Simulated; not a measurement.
# Optical spectrum of KCl (Sylvite), level by level

Settings are changed, step by step, from a base run on KCl (Sylvite).

Method: DFT, PBE, plane-wave PAW, default files, scalar-relativistic, independent-particle optical response without local fields.

In doubt: masses and optical values from hybrid runs of this build are listed as unsure, which bears on optical spectra.

## Step 1: The starting structure

It takes space group Fm-3m (No. 225, cubic). The conventional cell has a = 6.293 Å, b = 6.293 Å, c = 6.293 Å, α = 90.00°, β = 90.00°, γ = 90.00°. Nearest to K lie 6 Cl at 3.15 Å. Cl has 6 K at 3.15 Å nearest. Farther neighbours and most contacts between anions are not listed.

## Step 2: Spectrum

With the density converged, the vertical transitions are summed over the zone.

input.yaml reads:

```yaml
crystal:
  lattice:
    - [0.0, 3.14647, 3.14647]
    - [3.14647, 0.0, 3.14647]
    - [3.14647, 3.14647, 0.0]
  atoms:
    - { symbol: K, position: [0.0, 0.0, 0.0] }
    - { symbol: Cl, position: [0.5, 0.5, 0.5] }
kpoints:
  mp_grid: { grid: [6, 6, 6] }
scf:
  occupations: { method: fixed }
hamiltonian:
  xc: pbe
  pseudopotentials: { kind: paw }
output:
  optics:
    e_range: [0, 20]
    de: 0.05
    sigma: 0.15
    nscf_kmesh: { grid: [8, 8, 8] }
    bands: { spectra_wanted_up_to: 20 }
```

On the command line:

```console
$ dft run input.yaml --threads 4 --pin off --max-ram 8192MiB --backend cpu --events-out ev --progress --plain --runs-dir out
```

Numbers of over 12 decimals in the logs are rounded to 6 here.

The log of the run:

```text
[...]
Crystal: 2 atoms, lattice volume = 62.302 Å³
Basis set: ecut = 420 eV, 1243 PW (Γ)
Bands: 12, of which v1, the nominal top of the filled ones, is band 8 counted from 1 (7 counted from 0)
[...]
Space group: Fm-3m (ITA 225), of the structure as read, at distance tolerance 4.0e-5 Å
k-points: 16 of 216
[...]
preconditioner: auto → none  [insulator: Δε(μ)=5.182 eV  Ē_g=15.282 eV  n_scr=14 (ndim 8)  ℏωp=17.6 eV  f_vac=0.081  ε∞_Penn≈2.3]
[...]
SCF 1 converged in 9 iterations: F = -2621.220070 eV  dr2 = 9.86e-13
[...]
SCF converged after 9 iterations
Free energy (F): -2621.220070 eV
[...]
Fermi energy:    0.853514 eV
[...]
(head of the table of spectra)
# eps_inf(xx yy zz) = 2.568194 2.568194 2.568194
# eps_inf_bands = all
# eps_inf_summed_bands(xx yy zz) = 2.558400 2.558400 2.558400
# eps_inf_completed(xx yy zz) = 2.568194 2.568194 2.568194
# k_sum = mesh_cells
# eps2_relative_error = 0.0006
# eps_inf_relative_error = 0.0041
# f_sum_n_eff(xx yy zz) = 12.160220 12.160220 12.160220 of n_electrons = 16.000000
# f_sum_n_eff_momentum_only(xx yy zz) = 14.981827 14.981827 14.981827
# n_bands = 35
# n_bands_set_by = photon_energy
# valid_up_to_ev = 27.441038
# evaluated_top_ev = 60.450000
# all_electron_strengths = true
# band_completion = completed
# lanczos_steps = 5
# wanted_up_to_ev = 20.000000
# change_inside_cells = 0.0001 (estimated)
```

Elapsed: 2.9 s, on 4 threads of Intel Xeon Platinum 8559C (Emerald Rapids), shared host; peak memory 0.78 GiB; 10 s of CPU time.

Read-outs, printed or worked out from the files:

* electronic dielectric constant ε∞, mean over x, y and z (by symmetry where fewer were run): 2.568
* absorption onset, first axis (α over 10⁴ cm⁻¹, or the direct gap if that lies higher): 5.189 eV
* main peak of Im epsilon, first axis: 10.19 eV
* centre of weight of the strongest loss peak in the window: 11.98 eV
* least direct gap on the mesh: 5.189 eV
* bands summed: 35
* spectra valid up to: 27.44 eV
* program's estimate of the k-sum error in Im epsilon: 0.06 %
* electrons in the f-sum: 12.16

Im ε, any direction against photon energy; read off at these points:

```csv
photon energy (eV),"Im ε, any direction"
4.50,0
5.00,0.00494
5.50,0.385
6.00,0.613
6.50,0.796
7.00,1.84
7.50,2.89
8.00,4.44
8.50,2.42
9.00,1.60
9.50,1.47
10.00,3.93
10.20,4.75
10.50,3.83
11.00,2.89
11.50,1.52
12.00,0.650
12.50,0.863
13.00,0.830
13.50,1.16
14.00,0.707
14.50,0.353
15.00,0.521
15.50,2.20
15.80,2.41
16.00,1.92
16.50,0.882
17.00,0.552
17.50,0.628
18.00,0.842
18.50,1.16
18.75,1.37
19.00,1.16
19.50,0.761
20.00,0.899
```

The most distinct maxima of the Im ε, any direction lie at 8.00, 10.20, 15.80 and 18.75 eV, the highest at 10.2 eV. 

## Step 3: Base functional on a coarse mesh, 6×6×6

A hybrid is affordable only on a coarse mesh and without interpolation, so the base functional is run as a yardstick in that way too.

input.yaml, the sections that differ from step 2:

```yaml
kpoints:
  mp_grid: { grid: [5, 5, 5] }
scf:
  occupations: { method: fixed }
  n_extra_bands: 12
output:
  optics:
    e_range: [0, 12]
    de: 0.05
    sigma: 0.2
    nscf_kmesh: { grid: [6, 6, 6] }
    kdotp_interpolation: "off"
    bands: scf
# crystal, hamiltonian: as in step 2
```

The log of the run:

```text
[...]
Crystal: 2 atoms, lattice volume = 62.302 Å³
Basis set: ecut = 420 eV, 1243 PW (Γ)
Bands: 20, of which v1, the nominal top of the filled ones, is band 8 counted from 1 (7 counted from 0)
[...]
k-points: 10 of 125
[...]
SCF 1 converged in 10 iterations: F = -2621.220056 eV  dr2 = 1.34e-14
[...]
SCF converged after 10 iterations
Free energy (F): -2621.220056 eV
[...]
Fermi energy:    0.853546 eV
[...]
(head of the table of spectra)
# eps_inf(xx yy zz) = 2.513493 2.513493 2.513493
# eps_inf_bands = summed_by_request
# eps_inf_summed_bands(xx yy zz) = 2.513493 2.513493 2.513493
# k_sum = mesh_points (output.optics.kdotp_interpolation: off)
# eps_inf_relative_error = 0.0136
# f_sum_n_eff(xx yy zz) = 10.943583 10.943583 10.943583 of n_electrons = 16.000000
# f_sum_n_eff_momentum_only(xx yy zz) = 13.099210 13.099210 13.099210
# n_bands = 20
# valid_up_to_ev = 14.769033
# evaluated_top_ev = 46.450000
# all_electron_strengths = true
```

Run time: 0.78 s. Hardware: 4 threads; peak memory 0.5 GiB; 2.1 s of CPU time.

Read-outs, printed or worked out from the files:

| Quantity | Value |
| --- | --- |
| electronic dielectric constant ε∞, mean over x, y and z (by symmetry where fewer were run) | 2.513 |
| bands summed | 20 |
| spectra valid up to | 14.77 eV |
| electrons in the f-sum | 10.94 |

The sum runs over mesh points 0.29 Å⁻¹ apart with no interpolation, so peaks are partly noise of the mesh and static values carry its error.

The runs together. The Im ε by photon energy; read off at these points:

```
photon energy (eV)  base run  base functional on a coarse mesh, 6×6×6
              4.50         0                                        0
              5.00   0.00494                                   0.0841
              5.50     0.385                                   0.0309
              6.00     0.613                                     1.39
              6.50     0.796                                    0.204
              7.00      1.84                                     2.22
              7.50      2.89                                     1.62
              7.90      4.24                                     5.01
              8.00      4.44                                     4.71
              8.50      2.42                                     2.71
              9.00      1.60                                     1.10
              9.50      1.47                                     1.75
             10.00      3.93                                     4.13
             10.15      4.70                                     5.68
             10.20      4.75                                     5.58
             10.50      3.83                                     3.14
             11.00      2.89                                     2.45
             11.50      1.52                                     1.67
             12.00     0.650                                    0.551
             12.50     0.863                                        -
             13.00     0.830                                        -
             13.50      1.16                                        -
             14.00     0.707                                        -
             14.50     0.353                                        -
             15.00     0.521                                        -
             15.50      2.20                                        -
             15.80      2.41                                        -
             16.00      1.92                                        -
             16.50     0.882                                        -
             17.00     0.552                                        -
             17.50     0.628                                        -
             18.00     0.842                                        -
             18.50      1.16                                        -
             18.75      1.37                                        -
             19.00      1.16                                        -
             19.50     0.761                                        -
             20.00     0.899                                        -
```

ε∞ goes from 2.57 to 2.51 and the least direct gap stays at 5.19 eV, in 27 % of the base run's time. The lines are 0.2 eV wide here and 0.15 eV there, which moves peaks by itself. This run lacks the estimate for the higher bands; the summed bands alone gave 2.56 in the other.

## Step 4: Hybrid HSE06

With a share of exact exchange the empty bands move up; the electron-hole attraction is still left out at this level.

This step: DFT, HSE06, plane-wave PAW, default files, scalar-relativistic, independent-particle optical response without local fields.

Edit input.yaml of step 3 so:

```diff
@@ -14,3 +14,3 @@
 hamiltonian:
-  xc: pbe
+  xc: hse06
   pseudopotentials: { kind: paw }
@@ -22,3 +22,2 @@
     nscf_kmesh: { grid: [6, 6, 6] }
-    kdotp_interpolation: "off"
     bands: scf
```

The log of the run:

```text
[...]
Crystal: 2 atoms, lattice volume = 62.302 Å³
Basis set: ecut = 420 eV, 1243 PW (Γ)
Bands: 20, of which v1, the nominal top of the filled ones, is band 8 counted from 1 (7 counted from 0)
[...]
k-points: 10 of 125
[...]
SCF 3 converged in 6 iterations: F = -2622.888464 eV  dr2 = 1.39e-12
[...]
SCF 4 converged in 2 iterations: F = -2622.888464 eV  dr2 = 7.76e-12
[...]
Free energy (F): -2622.888464 eV
[...]
Fermi energy:    -0.132889 eV
[...]
(head of the table of spectra)
# eps_inf(xx yy zz) = 2.246933 2.246933 2.246933
# eps_inf_bands = summed_by_request
# eps_inf_summed_bands(xx yy zz) = 2.246933 2.246933 2.246933
# k_sum = mesh_points (a hybrid's exchange is known at the k-points alone)
# f_sum_n_eff(xx yy zz) = 12.075616 12.075616 12.075616 of n_electrons = 16.000000
# f_sum_n_eff_momentum_only(xx yy zz) = 11.358869 11.358869 11.358869
# n_bands = 20
# valid_up_to_ev = 14.857401
# evaluated_top_ev = 50.800000
# all_electron_strengths = true
```

It took 90 s on 4 threads; peak memory 1.2 GiB.

This step gave:

```
electronic dielectric constant ε∞, mean over x, y and z (by symmetry where fewer were run) : 2.247
least direct gap on the mesh                                                               : 6.499 eV
spectra valid up to                                                                        : 14.86 eV
electrons in the f-sum                                                                     : 12.08
```

The sum runs over mesh points 0.29 Å⁻¹ apart with no interpolation, so peaks are partly noise of the mesh and static values carry its error.

The Im ε has structure finer than the step of the table below, so its rows give means over 0.25 eV, whole bins alone (the curve runs from 0 to 12 eV). Peaks (eV: height): yardstick 6.000: 1.39, 7.200: 3.46, 7.900: 5.01, 10.150: 5.68, 10.750: 4.04; hybrid HSE06 7.300: 1.19, 8.550: 3.15, 9.300: 4.88, 10.100: 2.65, 11.800: 5.05.

The runs together. The Im ε by photon energy; means over each step:

```
photon energy (eV)  yardstick  hybrid HSE06
              4.50     1.4e-5             0
              4.75    0.00441             0
              5.00     0.0916             0
              5.25      0.166             0
              5.50     0.0592             0
              5.75      0.569             0
              6.00       1.25       0.00115
              6.25      0.471        0.0449
              6.50      0.275         0.144
              6.75       1.09        0.0511
              7.00       2.29         0.254
              7.25       3.03          1.02
              7.50       1.86         0.655
              7.75       3.69         0.163
              8.00       4.54         0.588
              8.25       2.93          1.33
              8.50       2.72          2.74
              8.75       2.40          1.99
              9.00       1.22          1.99
              9.25       1.58          4.41
              9.50       1.71          3.33
              9.75       1.73          2.23
             10.00       4.08          2.43
             10.25       5.00          1.94
             10.50       3.36          1.06
             10.75       3.83          1.33
             11.00       2.59          1.33
             11.25       2.26          1.22
             11.50       1.70          2.57
             11.75      0.900          4.72
```

Against “base functional on a coarse mesh, 6×6×6”: ε∞ goes from 2.51 to 2.25 and the least direct gap goes from 5.19 to 6.50 eV, at 115 times that run's time.

## Step 5: Functional LDA

The cell stays as it is, so only the potential changes with the functional.

This step: DFT, LDA, plane-wave PAW, default files, scalar-relativistic, independent-particle optical response without local fields.

input.yaml reads:

```yaml
crystal:
  lattice:
    - [0.0, 3.14647, 3.14647]
    - [3.14647, 0.0, 3.14647]
    - [3.14647, 3.14647, 0.0]
  atoms:
    - { symbol: K, position: [0.0, 0.0, 0.0] }
    - { symbol: Cl, position: [0.5, 0.5, 0.5] }
kpoints:
  mp_grid: { grid: [6, 6, 6] }
scf:
  occupations: { method: fixed }
hamiltonian:
  xc: lda
  pseudopotentials: { kind: paw }
output:
  optics:
    e_range: [0, 20]
    de: 0.05
    sigma: 0.15
    nscf_kmesh: { grid: [8, 8, 8] }
    bands: { spectra_wanted_up_to: 20 }
```

The log of the run:

```text
[...]
Crystal: 2 atoms, lattice volume = 62.302 Å³
Basis set: ecut = 420 eV, 1243 PW (Γ)
Bands: 12, of which v1, the nominal top of the filled ones, is band 8 counted from 1 (7 counted from 0)
[...]
k-points: 16 of 216
[...]
SCF 1 converged in 7 iterations: F = -2544.249649 eV  dr2 = 7.00e-12
[...]
SCF converged after 7 iterations
Free energy (F): -2544.249649 eV
[...]
Fermi energy:    0.587236 eV
[...]
(head of the table of spectra)
# eps_inf(xx yy zz) = 2.684774 2.684774 2.684774
# eps_inf_bands = all
# eps_inf_summed_bands(xx yy zz) = 2.674872 2.674872 2.674872
# eps_inf_completed(xx yy zz) = 2.684774 2.684774 2.684774
# k_sum = mesh_cells
# eps2_relative_error = 0.0006
# eps_inf_relative_error = 0.0041
# f_sum_n_eff(xx yy zz) = 12.126689 12.126689 12.126689 of n_electrons = 16.000000
# f_sum_n_eff_momentum_only(xx yy zz) = 15.046068 15.046068 15.046068
# n_bands = 35
# n_bands_set_by = photon_energy
# valid_up_to_ev = 27.087570
# evaluated_top_ev = 59.800000
# all_electron_strengths = true
# band_completion = completed
# lanczos_steps = 5
# wanted_up_to_ev = 20.000000
# change_inside_cells = 0.0001 (estimated)
```

Elapsed: 2.8 s, on 4 threads; peak memory 0.77 GiB.

This step gave:

| Quantity | Value |
| --- | --- |
| electronic dielectric constant ε∞, mean over x, y and z (by symmetry where fewer were run) | 2.685 |
| absorption onset, first axis (α over 10⁴ cm⁻¹, or the direct gap if that lies higher) | 4.743 eV |
| main peak of Im epsilon, first axis | 9.950 eV |
| centre of weight of the strongest loss peak in the window | 11.83 eV |
| least direct gap on the mesh | 4.743 eV |
| bands summed | 35 |
| spectra valid up to | 27.09 eV |
| electrons in the f-sum | 12.13 |

The Im ε has structure finer than the step of the table below, so its rows give means over 1 eV, whole bins alone (the curve runs from 0 to 20 eV). Peaks (eV: height): base run 8.0: 4.44, 10.2: 4.75, 15.8: 2.41, 18.8: 1.37; functional LDA 7.6: 4.58, 9.9: 4.70, 15.7: 2.42.

The runs together. The Im ε by photon energy; means over each step:

| photon energy (eV) | base run | functional LDA |
| --- | --- | --- |
| 4 | 0 | 5.9e-5 |
| 5 | 0.0858 | 0.335 |
| 6 | 0.606 | 0.884 |
| 7 | 1.79 | 2.82 |
| 8 | 3.46 | 3.20 |
| 9 | 1.79 | 1.59 |
| 10 | 3.38 | 3.99 |
| 11 | 2.81 | 2.26 |
| 12 | 0.873 | 0.814 |
| 13 | 0.942 | 0.925 |
| 14 | 0.748 | 0.519 |
| 15 | 0.987 | 1.09 |
| 16 | 1.69 | 1.62 |
| 17 | 0.646 | 0.803 |
| 18 | 0.852 | 1.04 |
| 19 | 1.10 | 0.864 |

ε∞ goes from 2.57 to 2.68, the least direct gap goes from 5.19 to 4.74 eV, the onset goes from 5.19 to 4.74 eV and the main peak goes from 10.2 to 9.95 eV, at about the same cost.

[end of part 1 of 2]

[Logs are printed without paths, hosts, clocks, repeated set-up lines and the standing remarks that a program may print on its own settings, such as how far it seeks lower states.]

[Hosts, paths, dates, database ids (printed as entryN), source tags and the programs' standing remarks are cut or masked in the printed files.]
